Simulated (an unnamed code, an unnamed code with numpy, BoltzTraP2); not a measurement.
# How the level of theory moves the band edges of PbO (Litharge), part 2 of 2

Aim: how much do the gap and the masses of PbO (Litharge) depend on the level of theory, and what does each level cost?

unnamed code; DFT LDA, scalar-relativistic, plane waves, PAW (the session's first sound run).

So far, gap on the ground-state mesh (eV): step 2 (run at the given cell, LDA) 1.29; step 5 (curvature at the band edges, PBE) 1.32; step 6 (self-consistent run, PBEsol) 1.26; step 7 (effective masses, PBEsol) 1.26; step 8 (ground state, r2SCAN) 1.65.

The database entry behind the starting cell differs from later determinations by our own check (an axis about 0.4 % long against later determinations), so it need not match the best structure at ambient conditions.

## (9) Curvature at the band edges, r2SCAN

Level of this step: DFT r2SCAN, scalar-relativistic, plane waves, PAW (unnamed code).

File input.yaml:

```yaml
crystal:
  lattice:
    - [3.99, 0.0, 0.0]
    - [0.0, 3.99, 0.0]
    - [0.0, 0.0, 5.01]
  atoms:
    - { symbol: Pb, position: [0.0, 0.5, 0.2324226733] }
    - { symbol: Pb, position: [0.5, 0.0, 0.7675773267] }
    - { symbol: O, position: [0.0, 0.0, 0.0] }
    - { symbol: O, position: [0.5, 0.5, 0.0] }
kpoints:
  mp_grid: { grid: [8, 8, 6] }
hamiltonian:
  xc: r2scan
scf:
  occupations: { method: gaussian, width: 0.01 }
  n_extra_bands: 10
output:
  eigenvalues: true
  eigenstates:
    kpoints:
      - [-0.5, -0.5, 0.0]
      - [-0.494919774, -0.5, 0.0]
      - [-0.5, -0.494919774, 0.0]
      - [-0.5, -0.5, 0.00637893]
      - [-0.496407738, -0.496407738, 0.0]
      - [-0.496407738, -0.503592262, 0.0]
      - [-0.496407738, -0.5, 0.004510585]
      - [-0.496407738, -0.5, -0.004510585]
      [... 204 more points cut here ...]
checkpoint:
  read: start.run
  write: ck
  compress: false
  write_wavefunctions: false
  write_every: 100000
```

Launch:

```console
$ dft run input.yaml --threads 4 --pin off --max-ram 9216MiB --backend cpu --events-out ev --progress --plain --runs-dir out
```

Numbers of over 12 decimals in the logs are rounded to 6 here.

The log of the run:

```text
[...]
Crystal: 4 atoms, lattice volume = 79.760 Å³
Basis set: ecut = 500 eV, 2051 PW (Γ), exchange–correlation on 120×120×160 points (64 copies of the dense FFT grid, shifted against one another)
Bands: 30, of which v1, the nominal top of the filled ones, is band 20 counted from 1 (19 counted from 0)
Symmetry: 16 space group operations
[...]
k-points: 60 of 384
[...]
--- Band table (eV; the first three rows and the last of 60) ---
  k-point 0: bands = [... 16 lower, 6.3824, 6.3824, 6.4082, 8.2468, 11.0273, 14.0377, 14.4116, 14.4116, ... 6 higher]
  k-point 1: bands = [... 16 lower, 6.3773, 6.3773, 6.3986, 8.1012, 10.7892, 13.7129, 13.7129, 13.8571, ... 6 higher]
  k-point 2: bands = [... 16 lower, 6.3656, 6.3656, 6.3794, 7.6499, 10.5441, 13.0013, 13.0013, 13.1323, ... 6 higher]
  k-point 59: bands = [... 16 lower, 5.9910, 5.9910, 7.0344, 7.0344, 12.1576, 12.1576, 13.4773, 13.4773, ... 6 higher]
[key lines of the parts left out:]
SCF converged after 2 iterations
Free energy (F): -24978.647498 eV
Fermi energy:    9.078569 eV
```

Elapsed: 10 s, on 4 threads of Arm Neoverse V2, shared host; peak memory 0.63 GiB.

This step gave:

```
gap                             : 1.648 eV
least direct gap at the extrema : 2.867 eV
```

Principal masses from central differences at 0.008 and 0.03 1/Å; none where several bands meet, where no mass tensor could be fitted or where the gap at the point is too small for a parabola. Band extrema:

```csv
band,point,k1,k2,k3,valleys in the zone,degeneracy,E - E_VBM (eV),direct gap there (eV),m1 (m_e),m2 (m_e),m3 (m_e),DOS mass of one valley (m_e),conductivity mass (m_e),non-parabolicity (1/eV)
conduction,M,-0.5,-0.5,0,1,2,1.648,2.867,-,-,-,-,-,-
conduction,Z,0,0,-0.5,1,1,2.262,3.204,-,-,-,-,-,-
conduction,"(0,0.28,-0.5)",0,0.2756,-0.5,4,1,2.625,3.583,0.377,0.561,3.76,0.927,0.638,-
valence,Γ-X 0.20,0,0.0997,0,4,1,0,3.054,-,-,-,-,-,-
```

The gap goes from 1.29 eV at the first level to 1.65 eV.

## (10) Self-consistent run, LDA with spin–orbit coupling

This step: DFT LDA, spin-orbit coupling, plane waves, PAW (unnamed code).

input.yaml, the sections that differ from step 9:

```yaml
hamiltonian:
  xc: lda
  pseudopotentials: { kind: paw_fr }
scf:
  occupations: { method: gaussian, width: 0.01 }
output:
  forces: true
  stress: true
  eigenvalues: true
  populations: true
magnetization:
  noncollinear: true
  spin_orbit: true
# crystal, kpoints: as in step 9
# checkpoint: removed
```

The log of the run:

```text
[...]
non-collinear run that drives no moment, with spin-orbit: no starting moment large enough to seed its density (crystal.atoms[].spin), no starting occupations that ask for one, no magnetisation constraint and no magnetic field, so the semilocal B_xc is pinned to zero
Crystal: 4 atoms, lattice volume = 79.760 Å³
Basis set: ecut = 420 eV, 1569 PW (Γ)
[...]
k-point 2: bands = [... 36 lower, 6.2866, 6.2866, 7.4403, 7.4403, 9.6122, 9.6122, 11.7086, 11.7086, ... 4 higher]
  k-point 59: bands = [... 36 lower, 6.8648, 6.8648, 6.8648, 6.8648, 11.3608, 11.3608, 11.3608, 11.3608, ... 4 higher]
--- Löwdin populations: 4 sites ---
  site symbol       q [e]
     0     Pb     13.2183
     1     Pb     13.2183
     2      O      6.7057
     3      O      6.7057
  spilling = 0.003798 (of n_electrons = 40.000000)
[key lines of the parts left out:]
SCF converged after 8 iterations
Magnetization: |M| = 0.0000 μB,  M = (+0.0000, +0.0000, +0.0000) μB
Free energy (F): -24387.873410 eV
Fermi energy:    8.634244 eV
P = ⅓ Tr σ = -1.8723 GPa (-18.723 kbar)
```

It took 12 s on 4 threads; peak memory 0.76 GiB; 47 s of CPU time.

Numbers from this step:

```yaml
free_energy: -24387.8734 eV
pressure: -1.872 GPa
energy_per_atom: -6096.9684 eV
gap_on_the_ground_state_mesh: 1.246 eV
direct_gap_on_the_ground_state_mesh: 2.023 eV
```

For the gap on the ground-state mesh, step 4 gave 1.32 eV; this run, with LDA spin-orbit, gives 1.25 eV.

## (11) Effective masses, LDA with spin–orbit coupling

input.yaml, the sections that differ from step 10:

```yaml
scf:
  occupations: { method: gaussian, width: 0.01 }
  n_extra_bands: 20
output:
  eigenvalues: true
  eigenstates:
    kpoints:
      - [-0.5, -0.5, 0.0]
      - [-0.494919774, -0.5, 0.0]
      - [-0.5, -0.494919774, 0.0]
      - [-0.5, -0.5, 0.00637893]
      - [-0.496407738, -0.496407738, 0.0]
      - [-0.496407738, -0.503592262, 0.0]
      - [-0.496407738, -0.5, 0.004510585]
      - [-0.496407738, -0.5, -0.004510585]
      [... 151 more points cut here ...]
checkpoint:
  read: start.run
  write: ck
  compress: false
  write_wavefunctions: false
  write_every: 100000
# crystal, kpoints, hamiltonian, magnetization: as in step 10
```

The log of the run:

```text
[...]
Crystal: 4 atoms, lattice volume = 79.760 Å³
Basis set: ecut = 420 eV, 1569 PW (Γ)
Bands: 60, of which v1, the nominal top of the filled ones, is band 40 counted from 1 (39 counted from 0)
Symmetry: 16 space group operations + 16 with time reversal
[...]
k-points: 60 of 384
Projection manifold: j_resolved (fully-relativistic pseudo-atomic orbitals)
[...]
k-point 0: bands = [... 36 lower, 6.2991, 6.2991, 7.9877, 7.9877, 10.1340, 10.1340, 12.2352, 12.2352, ... 16 higher]
  k-point 1: bands = [... 36 lower, 6.2955, 6.2955, 7.8591, 7.8591, 9.8820, 9.8820, 12.0816, 12.0816, ... 16 higher]
  k-point 2: bands = [... 36 lower, 6.2866, 6.2866, 7.4403, 7.4403, 9.6122, 9.6122, 11.7086, 11.7086, ... 16 higher]
  k-point 59: bands = [... 36 lower, 6.8648, 6.8648, 6.8648, 6.8648, 11.3608, 11.3608, 11.3608, 11.3608, ... 16 higher]
[key lines of the parts left out:]
SCF converged after 2 iterations
Magnetization: |M| = 0.0000 μB,  M = (+0.0000, +0.0000, +0.0000) μB
Free energy (F): -24387.873410 eV
Fermi energy:    8.634238 eV
```

It took 54 s on 4 threads; peak memory 1 GiB; 3.6 min of CPU time.

This step gave:

```
gap                             : 1.244 eV
least direct gap at the extrema : 2.390 eV
```

Principal masses from central differences at 0.008 and 0.03 1/Å; none where several bands meet, where no mass tensor could be fitted or where the gap at the point is too small for a parabola. Band extrema:

| band | point | k1 | k2 | k3 | valleys in the zone | degeneracy | E - E_VBM (eV) | direct gap there (eV) | m1 (m_e) | m2 (m_e) | m3 (m_e) | DOS mass of one valley (m_e) | conductivity mass (m_e) | non-parabolicity (1/eV) |
| --- | --- | --- | --- | --- | --- | --- | --- | --- | --- | --- | --- | --- | --- | --- |
| conduction | M | -0.5 | -0.5 | 0 | 1 | 4 | 1.244 | 2.39 | - | - | - | - | - | - |
| conduction | Z | 0 | 0 | -0.5 | 1 | 2 | 1.548 | 2.43 | 0.433 | 0.433 | 5.32 | 0.999 | 0.624 | - |
| valence | Γ-M 0.19 | 0.0925 | 0.0925 | 0 | 4 | 2 | 0 | 2.556 | 1.43 | 1.78 | 15 | 3.37 | 2.26 | - |

The gap goes from 1.29 eV at the first level to 1.24 eV, with spin–orbit coupling as the only change.

## (12) Ground state, r2SCAN with spin–orbit coupling

The same cell under r2SCAN with spin–orbit coupling, with the cutoff that its files recommend.

This step: DFT r2SCAN, spin-orbit coupling, plane waves, PAW (unnamed code).

input.yaml, the sections that differ from step 11:

```yaml
hamiltonian:
  xc: r2scan
  pseudopotentials: { kind: paw_fr }
scf:
  occupations: { method: gaussian, width: 0.01 }
output:
  forces: true
  stress: true
  eigenvalues: true
  populations: true
# crystal, kpoints, magnetization: as in step 11
# checkpoint: removed
```

The log of the run:

```text
[...]
Crystal: 4 atoms, lattice volume = 79.760 Å³
Basis set: ecut = 500 eV, 2051 PW (Γ), exchange–correlation on 120×120×160 points (64 copies of the dense FFT grid, shifted against one another)
Bands: 48, of which v1, the nominal top of the filled ones, is band 40 counted from 1 (39 counted from 0)
[...]
k-point 2: bands = [... 36 lower, 6.3394, 6.3394, 7.5692, 7.5692, 10.2928, 10.2928, 12.3206, 12.3206, ... 4 higher]
  k-point 59: bands = [... 36 lower, 6.9230, 6.9230, 6.9230, 6.9230, 11.9211, 11.9211, 11.9211, 11.9211, ... 4 higher]
--- Löwdin populations: 4 sites ---
  site symbol       q [e]
     0     Pb     13.1390
     1     Pb     13.1390
     2      O      6.7824
     3      O      6.7824
  spilling = 0.003933 (of n_electrons = 40.000000)
[key lines of the parts left out:]
SCF converged after 8 iterations
Magnetization: |M| = 0.0000 μB,  M = (+0.0000, +0.0000, +0.0000) μB
Free energy (F): -24911.398785 eV
Fermi energy:    9.001581 eV
P = ⅓ Tr σ = 1.5129 GPa (15.129 kbar)
```

It took 23 s on 4 threads; peak memory 1 GiB.

Numbers from this step:

```
free energy                         : -24911.3988 eV
pressure                            : 1.513 GPa
energy per atom                     : -6227.8497 eV
gap on the ground-state mesh        : 1.601 eV
direct gap on the ground-state mesh : 2.504 eV
```

Against step 10 (now r2SCAN spin-orbit and cutoff 500 eV), the gap on the ground-state mesh goes from 1.25 to 1.60 eV and the direct gap on the ground-state mesh goes from 2.02 eV to 2.50 eV. The first move goes the expected way: in the generalised Kohn-Sham scheme the meta-GGA's τ-dependent potential widens gaps.

## (13) Curvature at the band edges, r2SCAN with spin–orbit coupling

The geometry of step 11 again, with the functional and the cutoff changed.

input.yaml, the sections that differ from step 12:

```yaml
scf:
  occupations: { method: gaussian, width: 0.01 }
  n_extra_bands: 20
output:
  eigenvalues: true
  eigenstates:
    kpoints:
      - [-0.5, -0.5, 0.0]
      - [-0.494919774, -0.5, 0.0]
      - [-0.5, -0.494919774, 0.0]
      - [-0.5, -0.5, 0.00637893]
      - [-0.496407738, -0.496407738, 0.0]
      - [-0.496407738, -0.503592262, 0.0]
      - [-0.496407738, -0.5, 0.004510585]
      - [-0.496407738, -0.5, -0.004510585]
      [... 151 more points cut here ...]
checkpoint:
  read: start.run
  write: ck
  compress: false
  write_wavefunctions: false
  write_every: 100000
# crystal, kpoints, hamiltonian, magnetization: as in step 12
```

The cutoff isn't typed and follows the default for these files.

The log of the run:

```text
[...]
Crystal: 4 atoms, lattice volume = 79.760 Å³
Basis set: ecut = 500 eV, 2051 PW (Γ), exchange–correlation on 120×120×160 points (64 copies of the dense FFT grid, shifted against one another)
Bands: 60, of which v1, the nominal top of the filled ones, is band 40 counted from 1 (39 counted from 0)
Symmetry: 16 space group operations + 16 with time reversal
[...]
k-point 0: bands = [... 36 lower, 6.3510, 6.3510, 8.1992, 8.1992, 10.7909, 10.7909, 12.9410, 12.9410, ... 16 higher]
  k-point 1: bands = [... 36 lower, 6.3475, 6.3475, 8.0432, 8.0432, 10.5472, 10.5472, 12.7376, 12.7376, ... 16 higher]
  k-point 2: bands = [... 36 lower, 6.3394, 6.3394, 7.5692, 7.5692, 10.2928, 10.2928, 12.3206, 12.3206, ... 16 higher]
  k-point 59: bands = [... 36 lower, 6.9230, 6.9230, 6.9230, 6.9230, 11.9211, 11.9211, 11.9211, 11.9211, ... 16 higher]
[key lines of the parts left out:]
SCF converged after 2 iterations
Magnetization: |M| = 0.0000 μB,  M = (+0.0000, +0.0000, +0.0000) μB
Free energy (F): -24911.398785 eV
Fermi energy:    9.001580 eV
```

Wall time 81 s (4 threads); peak memory 1.3 GiB; 5.4 min of CPU time.

Numbers from this step:

```
gap                             : 1.596 eV
least direct gap at the extrema : 2.807 eV
```

Principal masses from central differences at 0.008 and 0.03 1/Å; none where several bands meet, where no mass tensor could be fitted or where the gap at the point is too small for a parabola. Band extrema:

```
      band     point    k1     k2    k3  valleys in the zone  degeneracy  E - E_VBM (eV)  direct gap there (eV)  m1 (m_e)  m2 (m_e)  m3 (m_e)  DOS mass of one valley (m_e)  conductivity mass (m_e)  non-parabolicity (1/eV)
conduction         M  -0.5   -0.5     0                    1           4           1.596                  2.877         -         -         -                             -                        -                        -
conduction         Z     0      0  -0.5                    1           2           2.044                  3.026     0.465     0.465      7.53                          1.18                    0.676                        -
   valence  Γ-X 0.18     0  0.091     0                    4           2               0                  2.807         -         -         -                             -                        -                        -
```

The gap goes from 1.29 eV at the first level to 1.60 eV.

## (14) The levels side by side

This step: a comparison of the levels above (unnamed code with numpy post-processing).

Conductivity masses. Electrons: thermal values at 300 K, over all valleys and branches. Holes: thermal values at 300 K, over all valleys and branches. CPU times add up the ground-state, band and mass runs of each level on shared hosts; where the first level's ground state is a relaxation, they do not compare like with like.

| level | gap (eV) | VBM | CBM | electron conductivity mass (mₑ) | hole conductivity mass (mₑ) | CPU (s) |
| --- | --- | --- | --- | --- | --- | --- |
| LDA, PAW | 1.286 | Γ–X at 0.26 | M | 0.339 | 2.16 | 83 |
| PBE, PAW | 1.322 | Γ–M at 0.17 | M | 0.339 | 2.23 | 51 |
| PBEsol, PAW | 1.260 | Γ–M at 0.19 | M | 0.334 | 2.21 | 58 |
| r2SCAN, PAW | 1.648 | Γ–X at 0.20 | M | 0.345 | 2.02 | 118 |
| LDA, spin-orbit coupling, PAW | 1.244 | Γ–M at 0.19 | M | 0.373 | 1.97 | 567 |
| r2SCAN, spin-orbit coupling, PAW | 1.596 | Γ–X at 0.18 | M | 0.378 | 1.97 | 903 |

## (15) Outcome

- LDA, PAW: gap 1.29 eV, Γ–X at 0.26 to M, electron conductivity mass 0.339 mₑ
- PBE, PAW: gap 1.32 eV, Γ–M at 0.17 to M, electron conductivity mass 0.339 mₑ
- PBEsol, PAW: gap 1.26 eV, Γ–M at 0.19 to M, electron conductivity mass 0.334 mₑ
- r2SCAN, PAW: gap 1.65 eV, Γ–X at 0.20 to M, electron conductivity mass 0.345 mₑ
- LDA, spin-orbit coupling, PAW: gap 1.24 eV, Γ–M at 0.19 to M, electron conductivity mass 0.373 mₑ
- r2SCAN, spin-orbit coupling, PAW: gap 1.60 eV, Γ–X at 0.18 to M, electron conductivity mass 0.378 mₑ

In words: The electron mass stays between 0.334 and 0.378 mₑ. At the common cell the levels leave pressures from -1.9 to 5.0 GPa; each relaxed on its own would give another gap. Spin–orbit coupling changes the gap by -0.04 eV. The widest gap comes from a level without spin–orbit coupling, which acts on the edges that have heavy-atom p or d character. Every level here is semilocal, and such functionals tend to give gaps that are too small, so their spread is no measure of the error. All levels share one cell, so the differences come from the level of theory, with the cutoffs and files that go with it.

[Launcher and loader lines and one remark on files are left out of these logs.]

[Logs are printed without paths, hosts, clocks, repeated set-up lines and the standing remarks that a program may print on its own settings, such as how far it seeks lower states.]

[Hosts, paths, dates, database ids (printed as entryN), source tags and the programs' standing remarks are cut or masked in the printed files.]
